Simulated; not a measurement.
## AlCo (Pm-3m): energy less the reference against strain, fitted and tested on a withheld row

System: AlCo (Pm-3m), 1 Al and 1 Co in the cell. From the study “AlCo (Pm-3m): modes against biaxial strain in the (111) plane”.

Method: DFT PBEsol, scalar-relativistic, plane waves, PAW; PAW set soft_1. Settings shared by all rows: cutoff 420 eV. The runs are without spin polarisation, although Co often carries a moment. The PAW files were made for PBE; the program adapts parts of them to the functional of the run, but their partial waves stay those of PBE, an approximation that was not tested in this session. Only the zone centre was solved, so an instability at another wavevector cannot show here.

Stress is positive in compression; energies are extrapolated to zero smearing, and E0 is that at rest; the edges not held and the atoms are relaxed in each cell; all runs use 16×16×16 k points and Methfessel-Paxton smearing of 0.2 eV.

Results; the value marked ? is withheld:

```csv
strain (%),energy less the reference (meV/atom)
-4,54.41
-3,29.97
-2,13.02
-1,?
0,0.00
1,3.06
2,11.94
3,26.24
4,45.61
```

Q: What energy less the reference should the row at strain = -1 % hold? Fit a suitable law to the other rows.

**Law.** Counted from rest, the energy starts with the square of the strain, and a cubic term holds the first anharmonic part. In symbols, E = c2 x² + c3 x³, x in %, with energy less the reference in meV/atom.

**Fit.** Least squares on 7 rows gives c2 = 3.1247 and c3 = -0.068782.

```csv
strain (%),computed,fit,computed − fit
-4,54.41,54.397,0.013
-3,29.97,29.979,-0.009
-2,13.02,13.049,-0.029
1,3.06,3.056,0.004
2,11.94,11.949,-0.009
3,26.24,26.265,-0.025
4,45.61,45.593,0.017
```

The cubic term is negative, so stretching costs less than compression of the same size.

**Prediction.** At strain = -1 % the law predicts 3.193 meV/atom. The computed value is 3.17 meV/atom, 0.023 below the prediction. The row lies between fitted rows, so this is an interpolation. The miss is 1.4 times the rms residual of the fit, 0.017.

Wall times in the study that this comes from, which may hold more runs than are used here (PBEsol, AlCo, 2 atoms, cutoff 420 eV), all on 4 threads of Arm Neoverse V2, shared host:

| run | k-mesh | runs | wall time |
| --- | --- | --- | --- |
| cell relaxation | 14×14×14 | 1 | 2.4 s |
| cell relaxation | 16×16×16 | 9 | 2.7 to 8 s each |
| DFPT phonons | 16×16×16 | 9 | 7.2 to 19 s each |

[Logs are printed without paths, hosts, clocks, repeated set-up lines and the standing remarks that a program may print on its own settings, such as how far it seeks lower states.]

[Hosts, paths, dates, database ids (printed as entryN), source tags and the programs' standing remarks are cut or masked in the printed files.]
